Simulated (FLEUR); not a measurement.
```json
{"subject": "TbSF: which magnetic order is lowest", "lattice_ang": [[3.8102, 0.0, 0.0], [0.0, 3.8102, 0.0], [0.0, 0.0, 6.8386]], "atoms": [["Tb", 0.5, 0.0, 0.2289], ["Tb", 0.0, 0.5, 0.7711], ["S", 0.5, 0.0, 0.6461], ["S", 0.0, 0.5, 0.3539], ["F", 0.0, 0.0, 0.0], ["F", 0.5, 0.5, 0.0]], "method": "PBE with U = 6 eV on Tb f; all-electron FLAPW, Dirac cores, scalar-relativistic bands (and 1 further level or step)", "program": "FLEUR MaX-R8.1", "settings_of_one_run": "kmax 3.66 1/bohr, gmax 11 1/bohr, muffin tin radii Tb: 2.8, S: 2.41, F: 1.64 bohr, lmax Tb: [10, 8], S: [10, 8], F: [6, 4], hist occupations, smearing width 0.08 eV, mixer Anderson, mixing 0.05, max iterations 130, stop 0.0001 me/bohr³, collinear spin, 6×6×6 k-mesh, double counting FLL, mesh matched on, seeded occupations whole cubic f orbitals, Hund's first rule, starting moments 6 6 0 0 0 0 μB", "cost": "3 runs, 11 min in all on 4 MPI ranks of Arm Neoverse V2, shared host (the runs of this entry)", "notes": "The run is spin-polarised, with a total moment of 12.00 μB a cell. Known weakness: open f shell state may not be lowest. The f shell was seeded by Hund’s rules, so the run need not end in the lowest state; crystal-field states that mix several m can carry less. This is the lowest of 2 finished starts, no proof of the ground state.", "results": {"lowest_state_found": "ferromagnetic (initial ferro ++)", "largest_site_spin_moment": "6.02 μB", "next_finished_state": "antiferromagnetic, 0.170 meV a seeded atom higher", "orbital_moment_on_the_atom_of_largest_spin_along_its_spin_spin_orbit_run": "2.96 μB", "spin_plus_orbital_moment": "Tb 8.97 μB"}}
```

[Logs and program files are shortened in this print: banners, set-up blocks, solver, clock and traceback lines can be left out without a mark of their own.]

[Logs are printed without paths, hosts, clocks, repeated set-up lines and the standing remarks that a program may print on its own settings, such as how far it seeks lower states.]

[Hosts, paths, dates, database ids (printed as entryN), source tags and the programs' standing remarks are cut or masked in the printed files.]

[Where a cell is said to come from a database of computed structures, the database is the Materials Project.]
